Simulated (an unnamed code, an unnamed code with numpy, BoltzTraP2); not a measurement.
## Strain and the band edges of RaF2

Wanted: volume and shear deformation potentials of RaF2, with elastic constants from the same runs.

Program: the unnamed code. Level of theory: DFT PBEsol, scalar-relativistic, plane waves, PAW. Results are calculated unless marked as measured.

Report form: the programs' logs are mostly left out.

The database entry behind the starting cell is an old determination (1936), so it need not match the best structure at ambient conditions.

## 1. The starting structure

The structure is cubic, space group Fm-3m (No. 225). The conventional cell has a = 6.368 Å, b = 6.368 Å, c = 6.368 Å, α = 90.00°, β = 90.00°, γ = 90.00°. Nearest to Ra lie 8 F at 2.76 Å. Nearest to F lie 4 Ra at 2.76 Å. Farther neighbours and most contacts between anions are not listed.

As a file:

```cif
data_structure
_symmetry_space_group_name_H-M 'P 1'
_symmetry_Int_Tables_number 1
_cell_length_a 4.5029
_cell_length_b 4.5029
_cell_length_c 4.5029
_cell_angle_alpha 60.000
_cell_angle_beta 60.000
_cell_angle_gamma 60.000
_cell_volume 64.56
loop_
_atom_site_label
_atom_site_type_symbol
_atom_site_fract_x
_atom_site_fract_y
_atom_site_fract_z
_atom_site_occupancy
Ra1 Ra 0.00000 0.00000 0.00000 1
F2 F 0.25000 0.25000 0.25000 1
F3 F 0.75000 0.75000 0.75000 1
```

## 2. The cell as tabulated

The cell keeps its given size, so that the results do not carry the functional's error in volume. Symmetry or small forces leave the ions in place.

Input file input.yaml:

```yaml
crystal:
  lattice:
    - [0.0, 3.184, 3.184]
    - [3.184, 0.0, 3.184]
    - [3.184, 3.184, 0.0]
  atoms:
    - { symbol: Ra, position: [0.0, 0.0, 0.0] }
    - { symbol: F, position: [0.25, 0.25, 0.25] }
    - { symbol: F, position: [0.75, 0.75, 0.75] }
kpoints:
  mp_grid: { grid: [6, 6, 6] }
hamiltonian:
  xc: pbesol
scf:
  occupations: { method: gaussian, width: 0.02 }
output:
  forces: true
  stress: true
  eigenvalues: true
  populations: true
  write_density: true
  write_potential: true
  elf: true
  volumetric_format: npy
```

Run with:

```sh
$ dft run input.yaml --threads 4 --pin off --max-ram 9216MiB --backend cpu --events-out ev --progress --plain --runs-dir out
```

Wall time 1.3 s (4 threads of Arm Neoverse V1, shared host); peak memory 0.44 GiB.

Numbers from this step:

* free energy: -16792.0416 eV
* pressure: -0.9616 GPa
* energy per atom: -5597.3472 eV
* volume per atom: 21.52 Å³/atom
* VBM k: 0.1667, 0.3333, -0.5
* CBM k: 0, 0, 0
* gap on the ground-state mesh: 5.969 eV
* direct gap on the ground-state mesh: 6.114 eV

At this level the gap is 5.97 eV on the k-mesh of the self-consistent run, which can miss the band edges.

## 3. Effective masses

Central differences along 13 directions give the curvature at each extremum. Two step lengths are used, which the caption names.

input.yaml, the sections that differ from step 2:

```yaml
scf:
  occupations: { method: gaussian, width: 0.01 }
  n_extra_bands: 9
output:
  eigenvalues: true
  eigenstates:
    kpoints:
      - [0.0, 0.0, 0.0]
      - [0.0, 0.004053995, 0.004053995]
      - [0.004053995, 0.0, 0.004053995]
      - [0.004053995, 0.004053995, 0.0]
      - [0.002866607, 0.002866607, 0.005733214]
      - [-0.002866607, 0.002866607, 0.0]
      - [0.002866607, 0.005733214, 0.002866607]
      - [-0.002866607, 0.0, 0.002866607]
      [... 98 more points cut here ...]
checkpoint:
  read: start.run
  write: ck
  compress: false
  write_wavefunctions: false
  write_every: 100000
# crystal, kpoints, hamiltonian: as in step 2
```

The job ended after 2.8 s (4 threads; peak memory 0.46 GiB).

Numbers from this step:

```
free energy                     : -16792.0417 eV
gap                             : 5.941 eV
least direct gap at the extrema : 6.114 eV
```

Principal masses from central differences at 0.008 and 0.03 1/Å; none where several bands meet, where no mass tensor could be fitted or where the gap at the point is too small for a parabola. Band extrema:

| band | point | k1 | k2 | k3 | valleys in the zone | degeneracy | E - E_VBM (eV) | direct gap there (eV) | m1 (m_e) | m2 (m_e) | m3 (m_e) | DOS mass of one valley (m_e) | conductivity mass (m_e) | non-parabolicity (1/eV) |
| --- | --- | --- | --- | --- | --- | --- | --- | --- | --- | --- | --- | --- | --- | --- |
| conduction | Γ | 0 | 0 | 0 | 1 | 1 | 5.941 | 6.114 | 0.412 | 0.412 | 0.412 | 0.412 | 0.412 | - |
| valence | Γ-K 0.65 | 0 | 0.2442 | -0.2442 | 12 | 1 | 0 | 8.042 | 2.44 | 3.02 | 7.57 | 3.82 | 3.43 | - |

The refined gap is 5.941 eV, 28 meV under the value on the ground-state mesh, which misses an extremum. Spin–orbit coupling is left out, and with these heavy atoms it can move the edges and change the masses.

## 4. Strained cell: uniform, +0.5 %

Uniform scaling of the cell gives the volume potentials and the stiffness against it.

The cell differs from the one that the last finished run ended in (a 4.503 → 4.525 Å, b 4.503 → 4.525 Å, c 4.503 → 4.525 Å).

Input file input.yaml:

```yaml
crystal:
  lattice:
    - [0.0, 3.19992, 3.19992]
    - [3.19992, 0.0, 3.19992]
    - [3.19992, 3.19992, 0.0]
  atoms:
    - { symbol: Ra, position: [0.0, 0.0, 0.0] }
    - { symbol: F, position: [0.25, 0.25, 0.25] }
    - { symbol: F, position: [0.75, 0.75, 0.75] }
kpoints:
  mp_grid: { grid: [6, 6, 6] }
hamiltonian:
  xc: pbesol
scf:
  occupations: { method: gaussian, width: 0.01 }
  n_extra_bands: 6
output:
  forces: true
  stress: true
  eigenvalues: true
  eigenstates:
    kpoints:
      - [0.0, 0.0, 0.0]
      - [0.0, -0.244166902, 0.244166902]
      - [-0.244166902, 0.0, 0.244166902]
      - [-0.244166902, 0.244166902, 0.0]
      - [-0.244166902, -0.488333805, -0.244166902]
      - [-0.244166902, -0.244166902, -0.488333805]
      - [-0.488333805, -0.244166902, -0.244166902]
  write_potential: true
  volumetric_format: npy
```

Run time: 1.6 s. Hardware: 4 threads; peak memory 0.44 GiB.

From the run's Fermi level; bands 1 to 17 are filled. Levels at the listed points:

| k1 | k2 | k3 | band 15 (eV) | band 16 (eV) | band 17 (eV) | band 18 (eV) | band 19 (eV) | band 20 (eV) |
| --- | --- | --- | --- | --- | --- | --- | --- | --- |
| 0 | 0 | 0 | -3.09 | -3.09 | -3.09 | 2.96 | 6.728 | 6.728 |
| 0 | -0.2442 | 0.2442 | -3.511 | -3.189 | -2.931 | 5.074 | 6.417 | 6.501 |
| -0.2442 | 0 | 0.2442 | -3.511 | -3.189 | -2.931 | 5.074 | 6.417 | 6.501 |
| -0.2442 | 0.2442 | 0 | -3.511 | -3.189 | -2.931 | 5.074 | 6.417 | 6.501 |
| -0.2442 | -0.4883 | -0.2442 | -3.511 | -3.189 | -2.931 | 5.074 | 6.417 | 6.501 |
| -0.2442 | -0.2442 | -0.4883 | -3.511 | -3.189 | -2.931 | 5.074 | 6.417 | 6.501 |
| -0.4883 | -0.2442 | -0.2442 | -3.511 | -3.189 | -2.931 | 5.074 | 6.417 | 6.501 |

The pressure is -1.71 GPa.

The run ends at a pressure of -1.71 GPa.

## 5. Strained cell: uniform, -0.5 %

The same strain reversed: the difference of the two runs gives the linear term.

The cell differs from the one that the last finished run ended in (a 4.525 → 4.480 Å, b 4.525 → 4.480 Å, c 4.525 → 4.480 Å).

Changes to input.yaml since step 4:

```diff
@@ -2,5 +2,5 @@
   lattice:
-    - [0.0, 3.19992, 3.19992]
-    - [3.19992, 0.0, 3.19992]
-    - [3.19992, 3.19992, 0.0]
+    - [0.0, 3.16808, 3.16808]
+    - [3.16808, 0.0, 3.16808]
+    - [3.16808, 3.16808, 0.0]
   atoms:
```

Wall time 1.4 s (4 threads); peak memory 0.44 GiB.

From the run's Fermi level; bands 1 to 17 are filled. Levels at the listed points:

| k1 | k2 | k3 | band 15 (eV) | band 16 (eV) | band 17 (eV) | band 18 (eV) | band 19 (eV) | band 20 (eV) |
| --- | --- | --- | --- | --- | --- | --- | --- | --- |
| 0 | 0 | 0 | -3.169 | -3.169 | -3.169 | 3.009 | 6.781 | 6.781 |
| 0 | -0.2442 | 0.2442 | -3.619 | -3.249 | -2.981 | 5.096 | 6.53 | 6.554 |
| -0.2442 | 0 | 0.2442 | -3.619 | -3.249 | -2.981 | 5.096 | 6.53 | 6.554 |
| -0.2442 | 0.2442 | 0 | -3.619 | -3.249 | -2.981 | 5.096 | 6.53 | 6.554 |
| -0.2442 | -0.4883 | -0.2442 | -3.619 | -3.249 | -2.981 | 5.096 | 6.53 | 6.554 |
| -0.2442 | -0.2442 | -0.4883 | -3.619 | -3.249 | -2.981 | 5.096 | 6.53 | 6.554 |
| -0.4883 | -0.2442 | -0.2442 | -3.619 | -3.249 | -2.981 | 5.096 | 6.53 | 6.554 |

The pressure is -0.15 GPa.

The run ends at a pressure of -0.15 GPa.

## 6. Strained cell: along z, +0.5 %

A stretch along z lowers the symmetry: it can split degenerate edges and shift valleys on the z axis against those on x and y.

The cell differs from the one that the last finished run ended in (a 4.480 → 4.514 Å, b 4.480 → 4.514 Å, c 4.480 → 4.503 Å).

Changes to input.yaml since step 5:

```diff
@@ -2,5 +2,5 @@
   lattice:
-    - [0.0, 3.16808, 3.16808]
-    - [3.16808, 0.0, 3.16808]
-    - [3.16808, 3.16808, 0.0]
+    - [0.0, 3.184, 3.19992]
+    - [3.184, 0.0, 3.19992]
+    - [3.184, 3.184, 0.0]
   atoms:
```

Run time: 2.2 s. Hardware: 4 threads; peak memory 0.48 GiB.

From the run's Fermi level; bands 1 to 17 are filled. Levels at the listed points:

| k1 | k2 | k3 | band 15 (eV) | band 16 (eV) | band 17 (eV) | band 18 (eV) | band 19 (eV) | band 20 (eV) |
| --- | --- | --- | --- | --- | --- | --- | --- | --- |
| 0 | 0 | 0 | -3.125 | -3.114 | -3.114 | 2.975 | 6.716 | 6.773 |
| 0 | -0.2442 | 0.2442 | -3.542 | -3.209 | -2.949 | 5.071 | 6.463 | 6.515 |
| -0.2442 | 0 | 0.2442 | -3.542 | -3.209 | -2.949 | 5.071 | 6.463 | 6.515 |
| -0.2442 | 0.2442 | 0 | -3.558 | -3.212 | -2.949 | 5.1 | 6.433 | 6.524 |
| -0.2442 | -0.4883 | -0.2442 | -3.542 | -3.209 | -2.949 | 5.071 | 6.463 | 6.515 |
| -0.2442 | -0.2442 | -0.4883 | -3.558 | -3.212 | -2.949 | 5.1 | 6.433 | 6.524 |
| -0.4883 | -0.2442 | -0.2442 | -3.542 | -3.209 | -2.949 | 5.071 | 6.463 | 6.515 |

The run ends at a pressure of -1.22 GPa.

## 7. Strained cell: along z, -0.5 %

The opposite sign, so that central differences cancel the even orders.

The cell differs from the one that the last finished run ended in (a 4.514 → 4.492 Å, b 4.514 → 4.492 Å, γ 59.8 → 60.2°).

Changes to input.yaml since step 6:

```diff
@@ -2,4 +2,4 @@
   lattice:
-    - [0.0, 3.184, 3.19992]
-    - [3.184, 0.0, 3.19992]
+    - [0.0, 3.184, 3.16808]
+    - [3.184, 0.0, 3.16808]
     - [3.184, 3.184, 0.0]
```

It took 2.1 s on 4 threads; peak memory 0.48 GiB; 7.6 s of CPU time.

From the run's Fermi level; bands 1 to 17 are filled. Levels at the listed points:

| k1 | k2 | k3 | band 15 (eV) | band 16 (eV) | band 17 (eV) | band 18 (eV) | band 19 (eV) | band 20 (eV) |
| --- | --- | --- | --- | --- | --- | --- | --- | --- |
| 0 | 0 | 0 | -3.148 | -3.148 | -3.137 | 2.991 | 6.734 | 6.792 |
| 0 | -0.2442 | 0.2442 | -3.589 | -3.231 | -2.966 | 5.098 | 6.48 | 6.538 |
| -0.2442 | 0 | 0.2442 | -3.589 | -3.231 | -2.966 | 5.098 | 6.48 | 6.538 |
| -0.2442 | 0.2442 | 0 | -3.573 | -3.228 | -2.966 | 5.069 | 6.511 | 6.529 |
| -0.2442 | -0.4883 | -0.2442 | -3.589 | -3.231 | -2.966 | 5.098 | 6.48 | 6.538 |
| -0.2442 | -0.2442 | -0.4883 | -3.573 | -3.228 | -2.966 | 5.069 | 6.511 | 6.529 |
| -0.4883 | -0.2442 | -0.2442 | -3.589 | -3.231 | -2.966 | 5.098 | 6.48 | 6.538 |

The run ends at a pressure of -0.70 GPa.

## 8. Strained cell: shear along [111], +0.5 %

A shear along [111] gives the trigonal potential and C44. The ions follow it, since the sublattices can shift against each other.

The cell differs from the one that the last finished run ended in (a 4.492 → 4.525 Å, b 4.492 → 4.525 Å, c 4.503 → 4.525 Å, α 59.9 → 59.3°, β 59.9 → 59.3°, γ 60.2 → 59.3°).

Changes to input.yaml since step 7:

```diff
@@ -2,5 +2,5 @@
   lattice:
-    - [0.0, 3.184, 3.16808]
-    - [3.184, 0.0, 3.16808]
-    - [3.184, 3.184, 0.0]
+    - [0.03184, 3.19992, 3.19992]
+    - [3.19992, 0.03184, 3.19992]
+    - [3.19992, 3.19992, 0.03184]
   atoms:
@@ -31 +31,5 @@
   volumetric_format: npy
+relax:
+  adjacent_minimum: "off"
+  f_tol: 0.002
+  max_steps: 30
```

It took 5.1 s on 4 threads; peak memory 0.5 GiB.

From the run's Fermi level; bands 1 to 17 are filled. Levels at the listed points:

| k1 | k2 | k3 | band 15 (eV) | band 16 (eV) | band 17 (eV) | band 18 (eV) | band 19 (eV) | band 20 (eV) |
| --- | --- | --- | --- | --- | --- | --- | --- | --- |
| 0 | 0 | 0 | -3.132 | -3.132 | -3.131 | 2.982 | 6.751 | 6.751 |
| 0 | -0.2442 | 0.2442 | -3.563 | -3.225 | -2.953 | 5.098 | 6.474 | 6.521 |
| -0.2442 | 0 | 0.2442 | -3.563 | -3.225 | -2.953 | 5.098 | 6.474 | 6.521 |
| -0.2442 | 0.2442 | 0 | -3.563 | -3.225 | -2.953 | 5.098 | 6.474 | 6.521 |
| -0.2442 | -0.4883 | -0.2442 | -3.569 | -3.218 | -2.963 | 5.07 | 6.418 | 6.574 |
| -0.2442 | -0.2442 | -0.4883 | -3.569 | -3.218 | -2.963 | 5.07 | 6.418 | 6.574 |
| -0.4883 | -0.2442 | -0.2442 | -3.569 | -3.218 | -2.963 | 5.07 | 6.418 | 6.574 |

## 9. Strained cell: shear along [111], -0.5 %

The cell differs from the one that the last finished run ended in (a 4.525 → 4.480 Å, b 4.525 → 4.480 Å, c 4.525 → 4.480 Å, α 59.3 → 60.7°, β 59.3 → 60.7°, γ 59.3 → 60.7°).

Changes to input.yaml since step 8:

```diff
@@ -2,5 +2,5 @@
   lattice:
-    - [0.03184, 3.19992, 3.19992]
-    - [3.19992, 0.03184, 3.19992]
-    - [3.19992, 3.19992, 0.03184]
+    - [-0.03184, 3.16808, 3.16808]
+    - [3.16808, -0.03184, 3.16808]
+    - [3.16808, 3.16808, -0.03184]
   atoms:
```

Elapsed: 4.7 s, on 4 threads; peak memory 0.5 GiB; 17 s of CPU time.

From the run's Fermi level; bands 1 to 17 are filled. Levels at the listed points:

| k1 | k2 | k3 | band 15 (eV) | band 16 (eV) | band 17 (eV) | band 18 (eV) | band 19 (eV) | band 20 (eV) |
| --- | --- | --- | --- | --- | --- | --- | --- | --- |
| 0 | 0 | 0 | -3.133 | -3.132 | -3.132 | 2.982 | 6.751 | 6.751 |
| 0 | -0.2442 | 0.2442 | -3.569 | -3.219 | -2.963 | 5.07 | 6.418 | 6.572 |
| -0.2442 | 0 | 0.2442 | -3.569 | -3.219 | -2.963 | 5.07 | 6.418 | 6.572 |
| -0.2442 | 0.2442 | 0 | -3.569 | -3.219 | -2.963 | 5.07 | 6.418 | 6.572 |
| -0.2442 | -0.4883 | -0.2442 | -3.563 | -3.224 | -2.953 | 5.098 | 6.475 | 6.52 |
| -0.2442 | -0.2442 | -0.4883 | -3.563 | -3.224 | -2.953 | 5.098 | 6.475 | 6.52 |
| -0.4883 | -0.2442 | -0.2442 | -3.563 | -3.224 | -2.953 | 5.098 | 6.475 | 6.52 |

## 10. Deformation potentials

Levels of different cells share no zero. Differences between bands need none; single edges are taken against the potential at the nuclei and a deep semicore band.

This step: DFT PBEsol, scalar-relativistic, plane waves, PAW (unnamed code with numpy post-processing).

Numbers from this step:

| Property | Result |
| --- | --- |
| bulk modulus | 51.7 GPa |
| conduction volume potential | 1.504 eV, from the deepest semicore band |
| valence volume potential | 4.793 eV, from the deepest semicore band |
| C11 | 80.5 GPa |
| C12 | 37.3 GPa |
| C44 | 23 GPa |
| effective acoustic potentials | 1.5 eV, electrons, as the scattering model takes them: the volume part, with a shear part where a uniaxial potential or b and d were obtained; below cubic symmetry the r.m.s. over the strain directions that were run, each counted once |
| volume deformation potential of the gap | -3.289 eV, dE_gap/dlnV |
| pressure coefficient of the gap | 63.6 meV/GPa |

Central differences at +-0.005; hydro per unit volume strain; trig: xy = yz = xz; mean over a degenerate set; potential at the nuclei: smooth potential under a Gaussian of 0.2 Å, mean over atoms; neither reference gives absolute potentials. Deformation, by row:

| strain | band | point | kx (Å⁻¹) | ky (Å⁻¹) | kz (Å⁻¹) | dE/d(strain), from the electrostatic potential at the nuclei (eV) | the same from the deepest semicore band (eV) | lowest branch less the mean (eV) | highest branch less the mean (eV) |
| --- | --- | --- | --- | --- | --- | --- | --- | --- | --- |
| hydro | conduction | Γ | 0 | 0 | 0 | -2.593 | 1.504 | - | - |
| hydro | valence | Γ-K 0.65 | 0 | 0.482 | -0.482 | 0.697 | 4.793 | - | - |
| zz | conduction | Γ | 0 | 0 | 0 | -2.593 | 1.504 | - | - |
| zz | valence | Γ-K 0.65 | 0 | 0.482 | -0.482 | 0.703 | 4.8 | - | - |
| zz | valence | Γ-K 0.65 | 0.482 | -0.482 | 0 | 0.685 | 4.782 | - | - |
| trig | conduction | Γ | 0 | 0 | 0 | -0.005 | -0.004 | - | - |
| trig | valence | Γ-K 0.65 | 0 | 0.482 | -0.482 | 0.972 | 0.973 | - | - |
| trig | valence | Γ-K 0.65 | -0.482 | 0 | -0.482 | -0.995 | -0.994 | - | - |

One per cent more volume, by uniform scaling, moves the gap of 5.94 eV by -33 meV.

## 11. What came out

```json
{"bulk modulus": "51.7 GPa", "conduction volume potential": "1.504 eV, from the deepest semicore band", "valence volume potential": "4.793 eV, from the deepest semicore band", "C11": "80.5 GPa", "C12": "37.3 GPa", "C44": "23 GPa", "effective acoustic potentials": "1.5 eV, electrons, as the scattering model takes them: the volume part, with a shear part where a uniaxial potential or b and d were obtained; below cubic symmetry the r.m.s. over the strain directions that were run, each counted once", "volume deformation potential of the gap": "-3.289 eV, dE_gap/dlnV", "pressure coefficient of the gap": "63.6 meV/GPa"}
```

**Reading.** The gap changes by -3.29 eV per unit of uniform volume strain, and by 64 meV per GPa of hydrostatic pressure. Uniform shrinking of the cell opens the gap. Differences between bands need no reference. Shifts of a single edge depend on the reference, and neither one used here is absolute. Spin–orbit coupling is left out, which can shift and split bands of the heavier elements. Heavy hole masses rest on level differences of a few meV, which the changing plane-wave count disturbs at this cutoff; they can be off by a quarter.

[Launcher and loader lines and one remark on files are left out of these logs.]

[Logs are printed without paths, hosts, clocks, repeated set-up lines and the standing remarks that a program may print on its own settings, such as how far it seeks lower states.]

[Hosts, paths, dates, database ids (printed as entryN), source tags and the programs' standing remarks are cut or masked in the printed files.]
